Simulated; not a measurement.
## Charge state −1 of V_F-V_Mg in MgF2 (P4_2/mnm)

One charge state (−1) of a complex in MgF2 (P4_2/mnm), run in a cell of 72 host atoms with 1 F and 1 Mg taken out.

Program: an electronic-structure code. Level of theory: plane-wave PAW DFT, PBEsol; relaxation and single points of a defect supercell at fixed charge in a uniform background. Results are calculated unless marked as measured.

## 1. The structure

The cell holds 70 atoms: 23 Mg and 47 F. Its edges and angles: a = 9.279 Å, b = 9.279 Å, c = 9.191 Å, α = 90.0°, β = 90.0°, γ = 90.0°. It derives from MgF2 (space group P4_2/mnm). Nearest the centre at fractional (0.326, 0.674, 0.500): F31 at 2.24 Å, F26 at 2.24 Å, F27 at 2.24 Å, F33 at 2.24 Å, Mg60 at 2.75 Å, Mg66 at 2.75 Å, F28 at 2.99 Å, F32 at 3.22 Å. The cell carries charge −1.

Coordinates:

```xyz
70
Lattice="9.2787 0.0000 0.0000 0.0000 9.2787 0.0000 0.0000 0.0000 9.1909" Properties=species:S:1:pos:R:3 pbc="T T T"
Mg    2.3197    2.3197    1.5318
Mg    0.0000    0.0000    0.0000
F     3.2315    3.2315    0.0000
F     3.7276    0.9118    1.5318
F     1.4079    1.4079    0.0000
F     0.9118    3.7276    1.5318
Mg    2.3197    2.3197    4.5955
Mg    0.0000    0.0000    3.0636
F     3.2315    3.2315    3.0636
F     3.7276    0.9118    4.5955
F     1.4079    1.4079    3.0636
F     0.9118    3.7276    4.5955
Mg    2.3197    2.3197    7.6591
Mg    0.0000    0.0000    6.1273
F     3.2315    3.2315    6.1273
F     3.7276    0.9118    7.6591
F     1.4079    1.4079    6.1273
F     0.9118    3.7276    7.6591
Mg    2.3197    6.9591    1.5318
Mg    0.0000    4.6394    0.0000
F     3.2315    7.8709    0.0000
F     3.7276    5.5512    1.5318
F     1.4079    6.0472    0.0000
F     0.9118    8.3669    1.5318
Mg    0.0000    4.6394    3.0636
F     3.2315    7.8709    3.0636
F     1.4079    6.0472    3.0636
F     0.9118    8.3669    4.5955
Mg    2.3197    6.9591    7.6591
Mg    0.0000    4.6394    6.1273
F     3.2315    7.8709    6.1273
F     3.7276    5.5512    7.6591
F     1.4079    6.0472    6.1273
F     0.9118    8.3669    7.6591
Mg    6.9591    2.3197    1.5318
Mg    4.6394    0.0000    0.0000
F     7.8709    3.2315    0.0000
F     8.3669    0.9118    1.5318
F     6.0472    1.4079    0.0000
F     5.5512    3.7276    1.5318
Mg    6.9591    2.3197    4.5955
Mg    4.6394    0.0000    3.0636
F     7.8709    3.2315    3.0636
F     8.3669    0.9118    4.5955
F     6.0472    1.4079    3.0636
F     5.5512    3.7276    4.5955
Mg    6.9591    2.3197    7.6591
Mg    4.6394    0.0000    6.1273
F     7.8709    3.2315    6.1273
F     8.3669    0.9118    7.6591
F     6.0472    1.4079    6.1273
F     5.5512    3.7276    7.6591
Mg    6.9591    6.9591    1.5318
Mg    4.6394    4.6394    0.0000
F     7.8709    7.8709    0.0000
F     8.3669    5.5512    1.5318
F     6.0472    6.0472    0.0000
F     5.5512    8.3669    1.5318
Mg    6.9591    6.9591    4.5955
Mg    4.6394    4.6394    3.0636
F     7.8709    7.8709    3.0636
F     8.3669    5.5512    4.5955
F     6.0472    6.0472    3.0636
F     5.5512    8.3669    4.5955
Mg    6.9591    6.9591    7.6591
Mg    4.6394    4.6394    6.1273
F     7.8709    7.8709    6.1273
F     8.3669    5.5512    7.6591
F     6.0472    6.0472    6.1273
F     5.5512    8.3669    7.6591
```

Known beforehand: the electronic dielectric constant, (2.03, 2.03, 2.06), and the static one, (5.73, 5.73, 4.84), from a response run on this crystal (DFPT, PBEsol) at that run's own cell.

The cell's shortest repeat is 9.2 Å.

## 2. Relaxation, PBEsol

Each atom starts 0.05 Å or so off its site in a random direction: a symmetric start keeps its symmetry, and would miss off-centre moves and Jahn–Teller distortions. Forces are taken at one point at (¼, ¼, ¼). The cell holds 1 electron more than the neutral one, with a uniform background that keeps it neutral on the whole.

qm1.relax/input.yaml

```yaml
crystal:
  lattice:
    - [4.63936861, 0.0, 0.0]
    - [0.0, 4.63936861, 0.0]
    - [0.0, 0.0, 3.06364118]
  atoms:
    - { symbol: Mg, position: [0.5, 0.5, 0.5] }
    - { symbol: Mg, position: [0.0, 0.0, 0.0] }
    - { symbol: F, position: [0.69653738, 0.69653738, 0.0] }
    - { symbol: F, position: [0.80346262, 0.19653738, 0.5] }
    - { symbol: F, position: [0.30346262, 0.30346262, 0.0] }
    - { symbol: F, position: [0.19653738, 0.80346262, 0.5] }
  supercell: [2, 2, 3]
  defects: [{ vacancy: 27 }, { vacancy: 24 }]
total_charge: -1
basis:
  ecutwfc: 420
  xc_grid: 2
hamiltonian:
  xc: pbesol
  pseudopotentials: { kind: paw, paw: { folder: soft_1 }, xc_functional: pbe }
kpoints:
  mp_grid: { grid: [1, 1, 1], shift: [0.25, 0.25, 0.25] }
scf:
  occupations: { method: fixed }
  max_iter: 100
output:
  forces: true
  charged_corrections:
    epsilon: [2.03, 2.03, 2.06]
    static_epsilon: [5.73, 5.73, 4.84]
    defect_position: [0.325866, 0.674134, 0.5]
relax:
  f_tol: 0.02
  max_steps: 80
  random_displacement: { amplitude: 0.05, seed: 3138 }
checkpoint:
  write: "../qm1.relax.run"
  compress: false
  write_wavefunctions: true
  write_every: 100000
```

Command:

```sh
$ dft run input.yaml --threads 8 --pin off --max-ram 15073MiB --backend cpu --events-out ev --progress --plain --runs-dir out
```

Numbers of over 12 decimals in the logs are rounded to 6 here.

Output:

```text
[... repeated set-up lines and file paths are left out, and long positions are rounded to six places ...]
Engine: dft, aarch64-unknown-linux-gnu
Pseudopotentials: kind: paw
Pseudopotential: Mg, paw, valence charge 10, recommended cutoff 420 eV (normal), soft_1/Mg.paw
Pseudopotential: F, paw, valence charge 7, recommended cutoff 420 eV (normal), soft_1/F.paw
Functional definition: PBEsol
  exchange = pbesol_x
  correlation = pbesol_c
Crystal: 70 atoms, lattice volume = 791.292 Å³
Basis set: ecut = 420 eV, 15483 PW (Γ), exchange–correlation on 128×128×128 points (8 copies of the dense FFT grid, shifted against one another)
Bands: 350, of which v1, the nominal top of the filled ones, is band 280 counted from 1 (279 counted from 0)
Symmetry: 1 space group operations
k-points: 1
Non-local potential: Mg, projectors of the file, l = 0: 3, l = 1: 2, l = 2: 1
Non-local potential: F, projectors of the file, l = 0: 2, l = 1: 2, l = 2: 1
PAW form: soft (Blöchl's): semilocal exchange-correlation on the pseudo side does not see the compensation charge
PAW frozen core: Mg, regenerated for the run's functional, and the local potential with it (the file was generated under x = pbe(κ = 0.804, μ = 0.219515), c = pbe(β = 0.066725))
PAW frozen core: F, regenerated for the run's functional, and the local potential with it (the file was generated under x = pbe(κ = 0.804, μ = 0.219515), c = pbe(β = 0.066725))
PAW one-centre angular grid: Mg, 110 points (default); XC on 64 Gauss nodes
PAW one-centre angular grid: F, 110 points (default); XC on 64 Gauss nodes
Initial density: superposition of atomic densities (chi_scale 0.1, normalization cell, long waves kept (reshape's long-wave potential 0.57 eV rms))
Initial wavefunctions: pseudopotential atomic-orbital guess
Functional: x = pbesol(κ = 0.804, μ = 0.123457), c = pbesol(β = 0.046)
SCF iter   1: F=—  HF=-81726.502394 eV  |F-HF|=—  |Δ(HF+E_count)|=         —  Δρ=1.15e-1  dr2=6.96e1  ethr=3.10e-3  ⟨swp⟩=4.0  Hψ=1180  notcnv=0  defer=68
preconditioner: auto → Resta (q_TF=auto, 2.576 Å⁻¹)  ε∞=3.0  [insulator: Δε(μ)=2.736 eV  Ē_g=18.025 eV  n_scr=250 (ndim 8)  ℏωp=25.6 eV  f_vac=0.019  ε∞_Penn≈3.0]
SCF iter   2: F=—  HF=-81705.775845 eV  |F-HF|=—  |Δ(HF+E_count)|=    2.07e1  Δρ=4.60e-2  dr2=1.45e1  ethr=3.10e-3  ⟨swp⟩=3.0  Hψ=638  notcnv=0  defer=68
SCF iter   3: F=—  HF=-81703.148490 eV  |F-HF|=—  |Δ(HF+E_count)|=    2.63e0  Δρ=1.87e-2  dr2=2.97e0  ethr=2.60e-3  ⟨swp⟩=2.0  Hψ=547  notcnv=0  defer=66
SCF iter   4: F=—  HF=-81702.490395 eV  |F-HF|=—  |Δ(HF+E_count)|=   6.58e-1  Δρ=4.41e-3  dr2=1.78e-1  ethr=5.31e-4  ⟨swp⟩=3.0  Hψ=652  notcnv=0  defer=68
SCF iter   5: F=—  HF=-81702.498815 eV  |F-HF|=—  |Δ(HF+E_count)|=   8.42e-3  Δρ=2.42e-3  dr2=3.03e-2  ethr=3.18e-5  ⟨swp⟩=3.0  Hψ=434  notcnv=0  defer=68
SCF iter   6: F=—  HF=-81702.504136 eV  |F-HF|=—  |Δ(HF+E_count)|=   5.32e-3  Δρ=9.84e-4  dr2=5.58e-3  ethr=5.42e-6  ⟨swp⟩=3.0  Hψ=523  notcnv=0  defer=68
SCF iter   7: F=—  HF=-81702.509493 eV  |F-HF|=—  |Δ(HF+E_count)|=   5.36e-3  Δρ=1.99e-4  dr2=3.89e-4  ethr=9.96e-7  ⟨swp⟩=3.0  Hψ=435  notcnv=0  defer=68
SCF iter   8: F=—  HF=-81702.510153 eV  |F-HF|=—  |Δ(HF+E_count)|=   6.59e-4  Δρ=1.44e-4  dr2=1.00e-4  ethr=6.94e-8  ⟨swp⟩=3.0  Hψ=545  notcnv=0  defer=68
SCF iter   9: F=-81702.510193 eV  HF=-81702.510177 eV  |F-HF|=1.55e-5  |Δ(HF+E_count)|=   2.43e-5  Δρ=2.09e-5  dr2=5.86e-6  ethr=1.79e-9  ⟨swp⟩=3.0  Hψ=1388  notcnv=0
SCF 1 converged in 9 iterations: F = -81702.510193 eV  dr2 = 5.86e-6
  greatest PAW one-centre occupation: 1.000 electrons in one spin orbital (limit 2), on the Mg atom at site 64 (counted from 0), in its partial waves of l = 0
relax step   1: F+E_penalty+E_count = -81702.51019268 eV  Δ(F+E_penalty+E_count) = +0.000e0 eV  max|allowed force component| = 2.005e0 eV/Å  Δτ_max = 0.0000 Å  (9 SCF iters, dr2 threshold 1.00e-5 eV, accepted)
[... the SCF cycles and remarks between the steps are left out from here to the last step ...]
relax step   2: F+E_penalty+E_count = -81704.32826774 eV  Δ(F+E_penalty+E_count) = -1.818e0 eV  max|allowed force component| = 1.382e0 eV/Å  Δτ_max = 0.1707 Å  (6 SCF iters, dr2 threshold 1.00e-4 eV, accepted)
relax step   3: F+E_penalty+E_count = -81705.34664371 eV  Δ(F+E_penalty+E_count) = -1.018e0 eV  max|allowed force component| = 1.063e-1 eV/Å  Δτ_max = 0.1338 Å  (6 SCF iters, dr2 threshold 1.00e-4 eV, accepted)
relax step   4: F+E_penalty+E_count = -81705.35195719 eV  Δ(F+E_penalty+E_count) = -5.313e-3 eV  max|allowed force component| = 6.453e-3 eV/Å  Δτ_max = 0.0190 Å  (6 SCF iters, dr2 threshold 7.06e-7 eV, accepted)
iter 1 solved again at ethr=4.54e-11 eV; its pass at ethr=3.10e-3 eV (dr2=2.54e-7 eV) is discarded
SCF iter   1: F=—  HF=-81705.352254 eV  |F-HF|=—  |Δ(HF+E_count)|=         —  Δρ=6.36e-6  dr2=2.55e-7  ethr=4.54e-11  ⟨swp⟩=2.0  Hψ=858  notcnv=0  defer=66
SCF iter   2: F=—  HF=-81705.351957 eV  |F-HF|=—  |Δ(HF+E_count)|=   2.97e-4  Δρ=2.58e-6  dr2=7.85e-8  ethr=1.79e-11  ⟨swp⟩=3.0  Hψ=1395  notcnv=0
SCF iter   3: F=-81705.351957 eV  HF=-81705.351957 eV  |F-HF|=9.83e-8  |Δ(HF+E_count)|=   1.56e-7  Δρ=1.44e-6  dr2=3.05e-8  ethr=1.40e-11  ⟨swp⟩=2.0  Hψ=1173  notcnv=0
SCF 5 converged in 3 iterations: F = -81705.351957 eV  dr2 = 3.05e-8
relax step   5: F+E_penalty+E_count = -81705.35195730 eV  Δ(F+E_penalty+E_count) = -1.134e-7 eV  max|allowed force component| = 6.450e-3 eV/Å  Δτ_max = 0.0000 Å  (3 SCF iters, accepted)
NSCF: frozen V_eff on 1 k-points
the band table was solved once a step of the walk had ended and its energy, with any forces and stress, was formed, with the checks that follow a solve (1507 applications of the Hamiltonian). They found nothing against the state; [...]
SCF converged after 3 iterations
Free energy (F): -81705.351957 eV
Harris-Foulkes:  -81705.351957 eV  (|F-HF|=9.83e-8)
Internal energy: -81705.351957 eV  (E = F + TS)
E sigma→0 (E₀):  -81705.351957 eV
Fermi energy:    2.616870 eV
--- Per-component energies (eV) ---
  E_band       = -9708.483598
  E_kinetic    = 10987.942318
  E_local      = -66762.774423  (includes V_loc(G=0)·N_el)
  E_nonlocal   = 8607.718438
  E_hartree    = 23646.068892
  E_xc         = -4211.772368
  E_vxc        = -5440.040485  (∫ρ·V_xc dr)
  E_paw        = -15985.611675  (= ΣΔE_a)
  E_vpaw       = -4393.502947  (= ΣTr[D̂ρ^β])
  E_aug_tail   = 0.029088  (compensation charges beyond the density's cutoff)
  E_ewald      = -37990.300866
  E_core_change = 3.348639  (= ΣΔE_core)
  E_smearing   = -0.000000  (= −TS)
  E_closure    = 0.000000  (closes the sum)
  E_deformation_potential = -12.411499  (in the stress; not in F)
  Σ components = -81705.351957   (vs F -81705.351957, Δ=0.00e0)
--- Forces (eV/Å), atoms counted from 1 ---
  atom   1  Mg     0.00000176     0.00227688     0.00026906
  atom   2  Mg     0.00479585    -0.00433977     0.00056145
  [... 16 atoms left out ...]
  atom  19  Mg    -0.00148953     0.00337619    -0.00123179
  [... 2 atoms left out ...]
  atom  22  F      0.00197592    -0.00352914    -0.00645018
  [... 3 atoms left out ...]
  atom  26  F     -0.00422551     0.00521101    -0.00194184
  atom  27  F     -0.00252988     0.00379440    -0.00109303
  atom  28  F      0.00395246    -0.00607015     0.00056897
  [... 2 atoms left out ...]
  atom  31  F     -0.00337746     0.00371812     0.00063060
  atom  32  F      0.00043064    -0.00288981     0.00559254
  atom  33  F     -0.00022520     0.00305722     0.00158660
  [... 26 atoms left out ...]
  atom  60  Mg     0.00085052    -0.00148777     0.00383648
  [... 5 atoms left out ...]
  atom  66  Mg     0.00015891    -0.00060878    -0.00158030
  [... 4 atoms left out ...]
  max |Σ_I F_I| component: 3.28e-4 eV/Å
--- Charged-cell corrections in eV (Makov–Payne, q = -1.000 e, ε = [5.730, 5.730, 4.840]) ---
  F (periodic)     = -81705.351957  (uncorrected; the corrections below are reported, never added to it)
  E_corr1          = +0.406973  (monopole, q²α_M/2ε̄L, of the cell on which ε is isotropic)
  F Makov-Payne    = -81704.944985  (F + E_corr1; no measured alignment; for a localised charge, not one spread in a band: unchecked)
  no potential alignment in this run, which stands beside a crystal: run the host's input off dft write-host-input, and read the two finished runs by dft place-levels (neither reads a slab, a wire or a sheet, whose cell leaves a vacuum)
--- Band table (eV) ---
  k-point 0: bands = ["-69.4597", "-69.4593", "-68.9931", "-68.8581", [... 342 left out ...] "17.3829", "17.4144", "17.4163", "17.5166"]
--- Relaxed structure (5 steps of the walk, 5 accepted, 0 SCFs on fresh bases) ---
  F+E_penalty+E_count = -81705.35195730 eV   max|allowed force component| = 6.450e-3 eV/Å
  atoms:
    - { symbol: Mg, position: [0.248001, 0.251567, 0.166585] }
    - { symbol: Mg, position: [0.002284, -0.001763, 0.000352] }
    [... 16 atoms left out ...]
    - { symbol: Mg, position: [0.250180, 0.750290, 0.175198] }
    [... 2 atoms left out ...]
    - { symbol: F, position: [0.405685, 0.594722, 0.165183] }
    [... 3 atoms left out ...]
    - { symbol: F, position: [0.364975, 0.848939, 0.314571] }
    - { symbol: F, position: [0.151157, 0.635782, 0.314504] }
    - { symbol: F, position: [0.091859, 0.908956, 0.500342] }
    [... 2 atoms left out ...]
    - { symbol: F, position: [0.364879, 0.849080, 0.686236] }
    - { symbol: F, position: [0.405711, 0.594722, 0.835503] }
    - { symbol: F, position: [0.151074, 0.635843, 0.686239] }
    [... 26 atoms left out ...]
    - { symbol: Mg, position: [0.506540, 0.494025, 0.318527] }
    [... 5 atoms left out ...]
    - { symbol: Mg, position: [0.506563, 0.493996, 0.682157] }
    [... 4 atoms left out ...]
```

Run time: 33 s. Hardware: 8 threads of Arm Neoverse V2, shared host; peak memory 1.8 GiB; 4.1 min of CPU time.

The steps of the relaxation:

```
step  energy less that of the first step (eV)  largest force component (eV/Å)
   1                                   0.0000                          2.0050
   2                                  -1.8181                          1.3820
   3                                  -2.8365                          0.1063
   4                                  -2.8418                          0.0065
   5                                  -2.8418                          0.0065
```

The atoms that moved most (Å, from the sites as typed, ahead of the random displacement, the mean shift of all atoms taken out):

```csv
atom,dx,dy,dz,length
F26,0.155,0.001,-0.176,0.235
F31,0.154,0.003,0.177,0.235
F27,-0.005,-0.153,-0.176,0.233
F33,-0.006,-0.152,0.177,0.233
F46,-0.134,0.136,0.000,0.191
Mg60,0.061,-0.060,-0.139,0.164
Mg66,0.061,-0.061,0.139,0.164
F58,0.080,0.075,-0.023,0.112
```

The largest force component ends at 0.0064 eV/Å, within the tolerance of 0.02 eV/Å. The energy fell by 2.84 eV, counted from the randomly displaced start.

The atoms nearest to the centre after the run:

```
atom  distance (Å)
 F27         2.379
 F26         2.381
 F33         2.385
 F31         2.387
Mg60         2.896
Mg66         2.900
 F28         3.076
Mg19         3.147
Mg29         3.154
```

(Part 1 of 2 ends here.)

[Logs are printed without paths, hosts, clocks, repeated set-up lines and the standing remarks that a program may print on its own settings, such as how far it seeks lower states.]

[Hosts, paths, dates, database ids (printed as entryN), source tags and the programs' standing remarks are cut or masked in the printed files.]

[A defect's name tells the site on which it was built; relaxed atoms can leave that site.]

[For some hosts the program warned that the k-mesh of the response run may be too coarse for force constants and the static dielectric constant; such warnings are not shown here.]
